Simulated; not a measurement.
# V_O-Zn_Mg in MgO (Fm-3m), charge +1, part 2 of 2

How does the lattice of MgO (Fm-3m) respond to V_O-Zn_Mg at charge +1, and which states lie at the filling edge? The model is a cell of 54 host atoms with 1 site emptied and Zn put on another atom's site.

Plane-wave PAW DFT, r2SCAN; relaxation and single points of a defect supercell at fixed charge in a uniform background.

So far: Starting point; Geometry, r2SCAN.

## 3. Single point

Level of this step: plane-wave PAW DFT, r2SCAN; single point of a charged defect supercell on the structure relaxed with r2SCAN; PAW set soft_1.

The relaxed structure is kept and the sampling changed to a 2×2×2 shifted mesh. This run also reports how far each state near the gap is spread, and the spin density at the nuclei.

The sampling is now a 2×2×2 shifted mesh.

qp1_M1.point/input.yaml

```yaml
crystal:
  checkpoint: "../qp1_M1.relax.run"
  host: checkpoint
total_charge: 1
basis:
  ecutwfc: 500
  xc_grid: 2
hamiltonian:
  xc: r2scan
  pseudopotentials: { kind: paw, paw: { folder: soft_1 } }
kpoints:
  mp_grid: { grid: [2, 2, 2], shift: [0.5, 0.5, 0.5] }
magnetization:
  spin_polarized: true
  initial_magnetization: 1
  spin_locking: { lock_magnetization: hard }
scf:
  occupations: { method: fermi_dirac, width: 0.01 }
  max_iter: 60
output:
  forces: true
  eigenvalues: true
  charged_corrections:
    epsilon: 3.24
    static_epsilon: 10.37
    defect_position: [0.416667, 0.583333, 0.583333]
  eigenstates: { localisation: true }
  populations: true
  efg: {}
checkpoint:
  read: "../qp1_M1.relax.run"
  write: "../qp1_M1.point.run"
  compress: false
  write_wavefunctions: false
  write_every: 100000
```

Command:

```console
dft run input.yaml --threads 4 --pin off --max-ram 15073MiB --backend cpu --events-out ev --progress --plain --runs-dir out
```

Numbers of over 12 decimals in the logs are rounded to 6 here.

What it wrote:

```text
[...]
Warning: the atoms were moved onto the symmetric positions of the space group found under crystal.symmetry.tolerance 1.0e-5 (fractional; [...]
[...]
Warning: checkpoint.read: the run can stay near the saved state's solution: 40 site(s) moved relative to the saved geometry (max |Δs| = 4.619e-6 fractional); [...]
crystal.checkpoint: the structure is that of <dir>, a `relax` run, at its step 5: its result, under r2scan at a charge of 1 e; 53 atoms read, 0 with a starting moment; crystal.structure_sha256 for this input is
[...]
Crystal: 53 atoms, lattice volume = 502.776 Å³
Basis set: ecut = 500 eV, 12675 PW (Γ), exchange–correlation on 144×144×144 points (8 copies of the dense FFT grid, shifted against one another)
Bands: 267, of which v1, the nominal top of the filled ones, is band 214 counted from 1 (213 counted from 0)
Symmetry: 2 space group operations
[...]
k-points: 3 of 8 (time reversal used)
[...]
Starting moments: Σ|m| = 1 μB on 53 of 53 sites; this step starts from the density that it was given
[...]
SCF iter   9: F=-68289.023967 eV  HF=-68289.023967 eV  |F-HF|=7.13e-10  |Δ(HF+E_count)|=   3.07e-9  Δρ=1.38e-6 (↑1.38e-6 ↓1.36e-6)  dr2=2.57e-8  dr2_τ=4.72e-10  dr2_m=1.43e-10  M=1.000 μB ∫|m|=1.087 μB  ethr=1.64e-11  ⟨swp⟩=3.7  Hψ=4030  notcnv=0
SCF 1 converged in 9 iterations: F = -68289.023967 eV  dr2 = 2.57e-8
[...]
this state was not tested for a lower state beside it, because the mixer in use, unlike msr1, does not test its closes by its own steps (another_mixer; see scf.mixing.algorithm and scf.lower_state_search)
SCF converged after 9 iterations
Magnetization: 1.0000 μB (214.0000 up, 213.0000 down)
Absolute magnetization: 1.0842 μB (∫|ρ↑−ρ↓|, with the PAW one-centre terms)
[...]
Per-site moments (μB) at R_I (Å): [(-1.5120163051389252e-5, 0.861264), (0.00121047, 0.866233), (0.000674517, 0.863211), [... 50 left out ...]
Free energy (F): -68289.023967 eV
[...]
Internal energy: -68289.023967 eV  (E = F + TS)
E sigma→0 (E₀):  -68289.023967 eV
Fermi energy:    10.403641 (↑ 11.658030, ↓ 9.373063) eV
[...]
--- Forces (eV/Å), atoms counted from 1 ---
  atom   1  Mg     0.00384035     0.00136576     0.00136576
  atom   2  O      0.00169379    -0.00530070    -0.00530070
  [... 9 atoms left out ...]
  atom  12  O     -0.00468181     0.01277815    -0.01191586
  [... 3 atoms left out ...]
  atom  16  O     -0.00468181    -0.01191586     0.01277815
  [... 11 atoms left out ...]
  atom  28  Mg     0.01110925     0.00224885     0.04135734
  atom  29  O     -0.00390870     0.00474752    -0.01885981
  [... 1 atom left out ...]
  atom  31  O     -0.00120764    -0.00662170     0.00453289
  atom  32  Mg     0.01110925     0.04135734     0.00224885
  atom  33  O     -0.00390870    -0.01885981     0.00474752
  atom  34  Zn    -0.03613471     0.00893058     0.00893058
  [... 11 atoms left out ...]
  atom  46  Mg     0.00288627    -0.03744188    -0.00524602
  [... 3 atoms left out ...]
  atom  50  Mg     0.00288627    -0.00524602    -0.03744188
  [... 3 atoms left out ...]
  max |Σ_I F_I| component: 3.42e-2 eV/Å
--- PAW observables at the nuclei: V_zz in 10²¹ V/m², potentials from the cell's mean, atoms counted from 1 ---
  [... 22 lines on atoms farther from the defect left out ...]
  atom  12  O  V_zz =    +2.739204   η = 0.2668   by run symmetry: allowed
            electrostatic potential = -624.077450 V   contact ρ = 2154.086370 e/Å³   contact ρ_s (e/Å³): all electrons +0.250970, valence +0.300981
  [... 6 lines on atoms farther from the defect left out ...]
  atom  16  O  V_zz =    +2.739204   η = 0.2668   by run symmetry: allowed
[...]
atom  28  Mg V_zz =    +1.192389   η = 0.0173   by run symmetry: allowed
[...]
atom  29  O  V_zz =    +2.736885   η = 0.2634   by run symmetry: allowed
[...]
atom  31  O  V_zz =    +1.073730   η = 0.5780   by run symmetry: allowed
[...]
atom  32  Mg V_zz =    +1.192389   η = 0.0173   by run symmetry: allowed
[...]
atom  33  O  V_zz =    +2.736885   η = 0.2634   by run symmetry: allowed
[...]
atom  34  Zn V_zz =    +3.309043   η = 0.0057   by run symmetry: allowed
[...]
atom  46  Mg V_zz =    +1.192202   η = 0.0248   by run symmetry: allowed
[...]
atom  50  Mg V_zz =    +1.192202   η = 0.0248   by run symmetry: allowed
[...]
--- Charged-cell corrections in eV (Makov–Payne, q = +1.000 e, ε = 3.240 of the electrons, 10.370 with the ions) ---
[...]
E_corr1          = +0.807157  (monopole, q²α_M/2εL)
  F Makov-Payne    = n/a  (the rows are of the electrons' constant alone; dft place-levels tells what screens the charge)
[...]
--- Band table (eV; the first three rows and the last of 6) ---
[...]
[... further k-points left out ...]
--- Löwdin populations: 53 sites ---
  site symbol       q [e]    m [muB]
     0     Mg      8.4277     0.0001
     1      O      7.4192     0.0012
  [... 9 atoms left out ...]
    11      O      7.3920     0.0322
  [... 3 atoms left out ...]
    15      O      7.3920     0.0322
  [... 11 atoms left out ...]
    27     Mg      8.5058     0.0695
    28      O      7.3921     0.0319
  [... 1 atom left out ...]
    30      O      7.4157     0.0189
    31     Mg      8.5058     0.0695
    32      O      7.3921     0.0319
    33     Zn     10.6364     0.0808
  [... 11 atoms left out ...]
    45     Mg      8.5060     0.0697
  [... 3 atoms left out ...]
    49     Mg      8.5060     0.0697
  [... 3 atoms left out ...]
  spilling = 0.009184 (of n_electrons = 427.000000)
```

It took 97 s on 4 threads of Arm Neoverse V2, shared host; peak memory 3.8 GiB.

In the SCF lines HF is the Harris–Foulkes energy and dr2 the Hartree energy of the density residual, in eV; the loop may stop once dr2 is under the threshold and the program's other checks hold. Hψ counts applications of the Hamiltonian.

Under r2SCAN at a 2×2×2 shifted mesh the largest force component on this structure is 0.04 eV/Å.

States next to the filling edge at the first k-point, on the run's own zero (eigenstates.tsv). The participation number counts the atoms that a state is spread over, of 53; bands count from 0.

```
spin  band  energy (eV)  occupation  participation  largest share on  share
down   207        7.160        1.00           23.0               O18   0.11
down   208        7.214        1.00           25.3                O4   0.06
down   209        7.267        1.00           27.5               O18   0.06
down   210        7.489        1.00           27.8                O4   0.06
down   211        7.547        1.00           25.7               O18   0.08
down   212        7.680        1.00            9.2               O29   0.15
down   213       11.050        0.00           13.0              Zn34   0.17
down   214       14.001        0.00           38.0              Zn34   0.08
down   215       14.617        0.00           15.5              Zn34   0.20
down   216       15.344        0.00           25.7              Mg46   0.08
down   217       15.549        0.00           18.7              Mg28   0.09
  up   208        7.199        1.00           24.5                O4   0.07
  up   209        7.248        1.00           27.9               O53   0.06
  up   210        7.469        1.00           27.7                O4   0.06
  up   211        7.529        1.00           26.0               O18   0.08
  up   212        7.610        1.00           10.6               O29   0.14
  up   213        9.498        1.00           13.2              Zn34   0.15
  up   214       13.707        0.00           21.2              Zn34   0.16
  up   215       14.289        0.00           22.1              Zn34   0.16
  up   216       14.965        0.00           19.7              Mg46   0.10
  up   217       15.075        0.00           14.3              Mg28   0.11
  up   218       16.065        0.00           50.3              Zn34   0.03
```

Under r2SCAN at the first k-point of a 2×2×2 shifted mesh, the highest filled state is spin up, spread over 13 of 53 atoms, and the lowest empty one, 1.55 eV above it, is spin down, spread over 13 of 53 atoms.

Löwdin populations of the atoms near the centre, and their excess over far atoms of the same element, which can also hold differences between inequivalent host sites (the log counts sites from 0):

```
atom  distance from the centre (Å)  electrons  excess
Zn34                          1.08     10.636       -
 O16                          2.36      7.392  -0.031
 O33                          2.36      7.392  -0.031
 O12                          2.36      7.392  -0.031
 O29                          2.36      7.392  -0.031
Mg50                          2.44      8.506   0.072
Mg32                          2.44      8.506   0.072
Mg46                          2.44      8.506   0.072
```

The atoms' spheres hold 0.34 of the 1 μB, none over 0.04 μB.

Contact couplings A = (2/3) μ0 ge μB gN μN ρs / (2S h), for each element's most abundant magnetic isotope:

```
atom  isotope  distance from the centre (Å)  contact spin density (e/Å³)  A (MHz)
Zn34     67Zn                          1.08                         2.06     85.7
 O29      17O                          2.36                        0.254    -22.8
 O33      17O                          2.36                        0.254    -22.8
 O12      17O                          2.36                        0.251    -22.5
 O16      17O                          2.36                        0.251    -22.5
 O45      17O                          3.13                        0.148    -13.3
 O10      17O                          3.13                        0.148    -13.3
 O22      17O                          3.75                        0.147    -13.2
 O26      17O                          3.75                        0.147    -13.2
 O24      17O                          3.13                        0.146    -13.1
```

From the caveats of place-levels on the r2SCAN run of this state at a 2×2×2 shifted mesh, each cut to its opening words:

- charge +1 (1 μB): its alignment with the host at atomic sites is doubtful: the cell is too small to show whether the defect's potential has decayed: take a larger one
- charge +1 (1 μB): the far atoms show a dipole or second moment of the defect's charge, for which the correction takes or leaves out 0.352 eV: further moments aren't read, and [...]
- charge +1 (1 μB): flagged: stability check not made

## 4. Results

| Property | Result |
| --- | --- |
| charge | +1 |
| total moment | 1.00 μB, locked in the input |
| energy gained in the first finished relaxation of this state as set up | 1.06 eV, from the randomly displaced start |
| largest displacement from the ideal sites | 0.10 Å |
| atoms nearest to the centre | Zn 1.08, O 2.36, O 2.36, O 2.36, O 2.36, Mg 2.44, Mg 2.44, Mg 2.44, Mg 2.44 Å |
| correction by place-levels, image charge and alignment (r2SCAN) | 0.15 eV |
| highest filled state at the first k-point | spin up, spread over 13 of 53 atoms |
| lowest empty state at the first k-point | 1.55 eV above it, spin down, spread over 13 of 53 atoms |
| largest contact hyperfine coupling | 86 MHz (67Zn, Zn34) |

At charge +1 the cell relaxes by 1.06 eV from its start (a figure that depends in part on that start) in its first finished relaxation; after the last one (r2SCAN) atoms stand up to 0.10 Å from the ideal sites; at the first k-point the highest filled state is spread over 13 of 53 atoms and the lowest empty one lies 1.55 eV above it. place-levels (r2SCAN) holds charge +1 at 1 μB, and puts (+2/+1) at 1.68 eV and (+1/0) at 2.63 eV above the valence top, with a gap of 5.68 eV. The energy fell by 1.059 eV from the randomly displaced start; against the sites as typed, Mg32 ends farthest off, by 0.10 Å, once the mean shift is taken out. Against a neutral run at the same places, place-levels reads the difference in charge as narrow (0.80 Å where it is widest against the cell, wide from 1.26 Å); the carrier so read can be that of either run. Keep in mind: the images are only 8.9 Å apart; r2SCAN makes the gap too small and tends to spread out bound carriers.

[Logs are printed without paths, hosts, clocks, repeated set-up lines and the standing remarks that a program may print on its own settings, such as how far it seeks lower states.]

[Hosts, paths, dates, database ids (printed as entryN), source tags and the programs' standing remarks are cut or masked in the printed files.]

[A defect's name tells the site on which it was built; relaxed atoms can leave that site.]

[For some hosts the program warned that the k-mesh of the response run may be too coarse for force constants and the static dielectric constant; such warnings are not shown here.]
